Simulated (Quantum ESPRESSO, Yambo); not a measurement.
Planning a run of Yambo 5.3.0 on PbI2 (P-3m1). The input:

```
HF_and_locXC
gw0
dyson
ppa
em1d
rim_cut
RandQpts= 1000000
RandGvec= 1 RL
EXXRLvcs= 76 Ry
VXCRLvcs= 304 Ry
Chimod= "HARTREE"
% BndsRnXp
 1 | 94 |
%
NGsBlkXp= 5 Ry
% LongDrXp
 1 | 1 | 1 |
%
% GbndRnge
 1 | 94 |
%
DysSolver= "n"
ExtendOut
PPAPntXp= 27.21138 eV
% QPkrange
 3 | 3 | 35 | 38 |
 1 | 1 | 35 | 38 |
%
```

```sh
OMP_NUM_THREADS=1 mpirun -n 32 yambo -F gw1.in -J gw1 -C gw1 > gw1.log
```

The stored states that it reads are on a 6×6×4 mesh. The structure is trigonal, space group P-3m1 (No. 164). The conventional cell has a = 4.555 Å, b = 4.555 Å, c = 6.977 Å, α = 90.00°, β = 90.00°, γ = 120.00°. Nearest to Pb lie 6 I at 3.21 Å. Nearest to I lie 3 Pb at 3.21 Å. Farther neighbours and most contacts between anions are not listed.

Q: Estimate wall time and host memory on 32 MPI ranks of Arm Neoverse V2, shared host.

It took 3.3 min; on shared hardware allow 1.7 min to 6.7 min. Peak host memory was 25 GiB.

The screening grows as filled bands × empty bands × pairs of k points, times the square of the screening basis for the matrix.

[Paths, hosts, dates, memory and timing lines, banners, echoed tables and standing remarks are left out of the program output.]

[Logs are printed without paths, hosts, clocks, repeated set-up lines and the standing remarks that a program may print on its own settings, such as how far it seeks lower states.]

[Runs of the session that timed out or met a known fault of the program may be left out.]

[Hosts, paths, dates, database ids (printed as entryN), source tags and the programs' standing remarks are cut or masked in the printed files.]

[This study's Quantum ESPRESSO runs used version 7.5.]
